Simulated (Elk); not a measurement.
## Which kernel shows the exciton? All-electron spectra of KCl (Sylvite)

Wanted: ε₂ and ε(0) of KCl (Sylvite) at five levels, with cost.

Program: Elk 11.2.3 (patched build). Level of theory: PBE with a scissors shift, linear response and BSE, all-electron APW+lo. Results are calculated unless marked as measured.

Most raw output is cut from this account.

### Step 1. The starting structure

It takes space group Fm-3m (No. 225, cubic). The conventional cell has a = 6.293 Å, b = 6.293 Å, c = 6.293 Å, α = 90.00°, β = 90.00°, γ = 90.00°. K has 6 Cl at 3.15 Å nearest. Cl has 6 K at 3.15 Å nearest. Farther neighbours and most contacts between anions are not listed.

Coordinates:

```cif
data_structure
_symmetry_space_group_name_H-M 'P 1'
_symmetry_Int_Tables_number 1
_cell_length_a 4.4498
_cell_length_b 4.4498
_cell_length_c 4.4498
_cell_angle_alpha 60.000
_cell_angle_beta 60.000
_cell_angle_gamma 60.000
_cell_volume 62.30
loop_
_atom_site_label
_atom_site_type_symbol
_atom_site_fract_x
_atom_site_fract_y
_atom_site_fract_z
_atom_site_occupancy
K1 K 0.00000 0.00000 0.00000 1
Cl2 Cl 0.50000 0.50000 0.50000 1
```

The cell and positions come from the Crystallography Open Database and are kept as given unless a step says otherwise.

### Step 2. Ground state

File elk.in:

```
tasks
  0

xctype
  20

rgkmax
  7.0

gmaxvr
  14.0

lmaxo
  7

lorbcnd
  .true.

tshift
  .false.

ngridk
  6 6 6

swidth
  0.0005

maxscl
  80

sppath
  './'

avec
  -0.0000000000 5.9459665594 5.9459665594
  5.9459665594 0.0000000000 5.9459665594
  5.9459665594 5.9459665594 -0.0000000000

atoms
  2
  'K.in'
  1
  0.0000000000 0.0000000000 0.0000000000
  'Cl.in'
  1
  0.5000000000 0.5000000000 0.5000000000
```

Run with:

```
> OMP_NUM_THREADS=8 elk > log
```

Elapsed: 3.7 s, on 8 threads of AMD EPYC 9R45, shared host; peak memory 0.16 GiB.

Gap 5.21 eV, least direct gap 5.21 eV on this mesh.

### Step 3. TB09 potential

The TB09 potential is fitted to give wider gaps than a GGA at the cost of a density functional; the difference of the two least direct gaps sets the scissors shift.

elk.in, as its differences from that of step 2:

```diff
@@ -4,3 +4,3 @@
 xctype
-  20
+  100 208 12
 
@@ -28,3 +28,12 @@
 maxscl
-  80
+  35
+
+mixtype
+  3
+
+epspot
+  1.e-5
+
+epsengy
+  1.0
```

Run with:

```
> OMP_NUM_THREADS=8 elk > log
```

The job ended after 13 s (8 threads; peak memory 0.19 GiB).

Gap 8.35 eV, least direct gap 8.35 eV on this mesh. The potential's own target was not met, but the gap had settled. The shift taken is 3.138 eV.

### Step 4. Shifted mesh for spectra

Spectra converge faster on a mesh shifted off the symmetry points, so the states are solved again there.

elk.in, as its differences from that of step 3:

```diff
@@ -4,3 +4,3 @@
 xctype
-  100 208 12
+  20
 
@@ -22,3 +22,3 @@
 ngridk
-  6 6 6
+  4 4 4
 
@@ -28,12 +28,9 @@
 maxscl
-  35
+  80
 
-mixtype
-  3
+vkloff
+  0.05 0.15 0.25
 
-epspot
-  1.e-5
-
-epsengy
-  1.0
+nempty
+  10
```

Run with:

```
> OMP_NUM_THREADS=8 elk > log
```

It took 7.3 s on 8 threads; peak memory 0.16 GiB.

Gap 5.29 eV, least direct gap 5.29 eV on this mesh.

### Step 5. Independent particles

The simplest spectrum: a sum over transitions, no local fields.

elk.in, as its differences from that of step 4:

```diff
@@ -1,3 +1,4 @@
 tasks
-  0
+  120
+  121
 
@@ -24,8 +25,2 @@
 
-swidth
-  0.0005
-
-maxscl
-  80
-
 vkloff
@@ -35,2 +30,20 @@
   10
+
+swidth
+  0.00551
+
+scissor
+  0.11533
+
+gmaxrf
+  2.5
+
+wplot
+  346 100 0
+  0.0 0.6376
+
+optcomp
+  1 1
+  2 2
+  3 3
```

Run with:

```
> OMP_NUM_THREADS=8 elk > log
```

It took 1.2 s on 8 threads; peak memory 0.11 GiB.

ε(0) = 2.12, tallest peak 3.77 at 13.54 eV.

### Step 6. RPA with local fields

Local fields come in through the Hartree kernel.

elk.in, as its differences from that of step 5:

```diff
@@ -1,4 +1,3 @@
 tasks
-  120
-  121
+  320
 
@@ -38,3 +37,3 @@
 gmaxrf
-  2.5
+  1.5
 
@@ -48,2 +47,5 @@
   3 3
+
+fxctype
+  1
```

Run with:

```
> OMP_NUM_THREADS=8 elk > log
```

It took 2.3 s on 8 threads; peak memory 0.13 GiB.

ε(0) = 1.90, tallest peak 2.42 at 11.08 eV.

### Step 7. Bootstrap kernel

The bootstrap kernel is long-ranged and tied to the screening, and can bind an exciton.

elk.in, as its differences from that of step 6:

```diff
@@ -49,3 +49,3 @@
 fxctype
-  1
+  210
```

Run with:

```
> OMP_NUM_THREADS=8 elk > log
```

It took 2.4 s on 8 threads; peak memory 0.13 GiB; 11 s of CPU time.

ε(0) = 2.25, tallest peak 6.10 at 9.38 eV.

### Step 8. Adiabatic LDA kernel

A local kernel lacks the 1/q² term that binds excitons in a solid.

elk.in, as its differences from that of step 7:

```diff
@@ -49,3 +49,3 @@
 fxctype
-  210
+  3
```

Run with:

```
> OMP_NUM_THREADS=8 elk > log
```

The job ended after 2.7 s (8 threads; peak memory 0.13 GiB).

ε(0) = 1.97, tallest peak 2.83 at 14.09 eV.

### Step 9. Inverse dielectric matrix

The static inverse dielectric matrix screens the electron-hole attraction in the next steps.

elk.in, as its differences from that of step 8:

```diff
@@ -1,3 +1,3 @@
 tasks
-  320
+  180
 
@@ -37,3 +37,3 @@
 gmaxrf
-  1.5
+  2.5
 
@@ -47,5 +47,2 @@
   3 3
-
-fxctype
-  3
```

Run with:

```
> OMP_NUM_THREADS=8 elk > log
```

Elapsed: 17 s, on 8 threads; peak memory 0.12 GiB; 1.9 min of CPU time.

### Step 10. BSE

Light makes an electron and a hole together. The Bethe-Salpeter equation adds their screened attraction and their exchange, in a window of bands around the gap.

elk.in, as its differences from that of step 9:

```diff
@@ -1,3 +1,5 @@
 tasks
-  180
+  185
+  186
+  187
 
@@ -48,2 +50,8 @@
 
+nvbse
+  3
+
+ncbse
+  3
+
 sppath
```

Run with:

```
> OMP_NUM_THREADS=8 elk > log
```

It took 24 s on 8 threads; peak memory 0.15 GiB.

ε(0) = 1.71, tallest peak 4.66 at 6.97 eV; lowest state 6.938 eV.

The ε₂, BSE has structure finer than the step of the table below, so its rows give means over 0.5 eV, whole bins alone (the curve runs from 0 to 17.3 eV). Peaks (eV: height): 6.97: 4.66, 7.82: 3.36, 8.37: 4.17, 9.23: 1.64, 10.28: 1.34, 11.73: 2.23.

Broadening 0.15 eV; scissors 3.14 eV from TB09; shifted mesh; transition window only; mean of xx, yy and zz. Limits: finite bands, cutoff and mesh; exciton not shown settled in the k mesh. The ε₂, BSE by photon energy; means over each step:

photon energy (eV), ε₂, BSE and a bar:
```
      0.5       0.00 
      1.0       0.00 
      1.5       0.01 
      2.0       0.01 
      2.5       0.01 
      3.0       0.01 
      3.5       0.02 
      4.0       0.02 
      4.5       0.03 
      5.0       0.05 
      5.5       0.08 #
      6.0       0.17 ##
      6.5       0.70 #######
      7.0       2.99 ##############################
      7.5       1.46 ###############
      8.0       2.36 ########################
      8.5       2.77 ############################
      9.0       1.29 #############
      9.5       0.99 ##########
     10.0       0.97 ##########
     10.5       1.09 ###########
     11.0       0.63 ######
     11.5       1.12 ###########
     12.0       1.27 #############
     12.5       0.49 #####
     13.0       0.21 ##
     13.5       0.07 #
     14.0       0.03 
     14.5       0.02 
     15.0       0.02 
     15.5       0.01 
     16.0       0.01 
     16.5       0.01 
     17.0       0.01
```

### Step 11. BSE, triplet (no exchange term)

elk.in, as its differences from that of step 10:

```diff
@@ -56,2 +56,5 @@
 
+hxbse
+  .false.
+
 sppath
```

Run with:

```
> OMP_NUM_THREADS=8 elk > log
```

Elapsed: 14 s, on 8 threads; peak memory 0.15 GiB.

The lowest triplet lies at 6.835 eV; without spin-orbit coupling triplets are dark, so no spectrum is read.

### Step 12. BSE, no direct term

elk.in, as its differences from that of step 11:

```diff
@@ -56,3 +56,3 @@
 
-hxbse
+hdbse
   .false.
```

Run with:

```
> OMP_NUM_THREADS=8 elk > log
```

Run time: 9.9 s. Hardware: 8 threads; peak memory 0.15 GiB.

ε(0) = 1.52, tallest peak 2.82 at 11.88 eV; lowest state 8.440 eV.

### Step 13. BSE, fewer transitions

elk.in, as its differences from that of step 12:

```diff
@@ -51,9 +51,6 @@
 nvbse
-  3
+  2
 
 ncbse
-  3
-
-hdbse
-  .false.
+  2
```

Run with:

```
> OMP_NUM_THREADS=8 elk > log
```

Run time: 21 s. Hardware: 8 threads; peak memory 0.14 GiB; 78 s of CPU time.

ε(0) = 1.48, tallest peak 4.10 at 7.87 eV; lowest state 7.071 eV.

### Step 14. BSE, beyond Tamm-Dancoff

elk.in, as its differences from that of step 13:

```diff
@@ -51,6 +51,9 @@
 nvbse
-  2
+  3
 
 ncbse
-  2
+  3
+
+bsefull
+  .true.
```

Run with:

```
> OMP_NUM_THREADS=8 elk > log
```

The job ended after 34 s (8 threads; peak memory 0.16 GiB; 2.7 min of CPU time).

ε(0) = 1.71, tallest peak 4.66 at 6.97 eV; lowest state 6.938 eV.

### Step 15. BSE, more valence bands than there are

elk.in, as its differences from that of step 14:

```diff
@@ -51,3 +51,3 @@
 nvbse
-  3
+  200
 
@@ -55,5 +55,2 @@
   3
-
-bsefull
-  .true.
```

Run with:

```
> OMP_NUM_THREADS=8 elk > log
```

Run time: 0.26 s. Hardware: 8 threads; peak memory 0.07 GiB.

The run stopped with an error after 0.26 s.

The program's words: Error(genidxbse): not enough valence states, reduce nvbse

The fault put into this input: more valence bands than there are.

### Step 16. The spectra together

All on the shifted 4×4×4 mesh, broadened by 0.15 eV. Times are wall times on 8 threads of AMD EPYC 9R45, shared host, good to a factor of about two. BSE times leave out the screening step.

```tsv
level	ε(0)	tallest peak (eV)	height	lowest state (eV)	binding (eV)	time
independent particles	2.12	13.54	3.77	-	-	1.2 s
RPA with local fields	1.90	11.08	2.42	-	-	2.3 s
bootstrap kernel	2.25	9.38	6.10	-	-	2.4 s
adiabatic LDA kernel	1.97	14.09	2.83	-	-	2.7 s
BSE	1.71	6.97	4.66	6.938	1.495	24 s
BSE, triplet (no exchange term)	-	-	-	6.835	1.598	14 s
BSE, no direct term	1.52	11.88	2.82	8.440	-0.007	9.9 s
BSE, fewer transitions	1.48	7.87	4.10	7.071	1.362	21 s
BSE, beyond Tamm-Dancoff	1.71	6.97	4.66	6.938	1.495	34 s
```

### Step 17. What came out

```
PBE gap               : 5.21 eV
TB09 gap              : 8.35 eV (loop not fully converged; the shift rests on it)
lowest exciton, BSE   : 6.94 eV (not settled in the k mesh)
kernel nearest to BSE : bootstrap kernel
```

Judged by the weight under ε₂ up to 1 eV above the direct gap, bootstrap kernel comes nearest to BSE (52 % of it); the others hold 11 % (independent particles), 10 % (adiabatic LDA kernel) and 9 % (RPA with local fields). BSE puts the lowest exciton at 6.94 eV, 1.49 eV under the least direct gap on this mesh; one mesh cell's Coulomb term is 1.36 eV, so the binding is not shown settled. Local fields lower ε(0) from 2.12 to 1.90. BSE gives 1.71 from its narrow window of bands, against 1.52 without the direct term. No kernel puts its tallest peak under the direct gap; smaller peaks under it are not judged by this test. The variant «triplet (no exchange term)» moves the lowest state by −0.103 eV. The variant «no direct term» moves the lowest state by +1.502 eV. The variant «fewer transitions» moves the lowest state by +0.133 eV. The variant «beyond Tamm-Dancoff» moves the lowest state by under 1 meV. The mesh is coarse and the basis for empty states light, so peak shapes are jagged and only trends between levels carry over. The shifted mesh breaks the symmetry, so axes that should agree can differ.

[Paths, hosts, dates, memory and timing lines, banners, echoed tables and standing remarks are left out of the program output.]

[Logs are printed without paths, hosts, clocks, repeated set-up lines and the standing remarks that a program may print on its own settings, such as how far it seeks lower states.]

[Runs of the session that timed out or met a known fault of the program may be left out.]

[Hosts, paths, dates, database ids (printed as entryN), source tags and the programs' standing remarks are cut or masked in the printed files.]
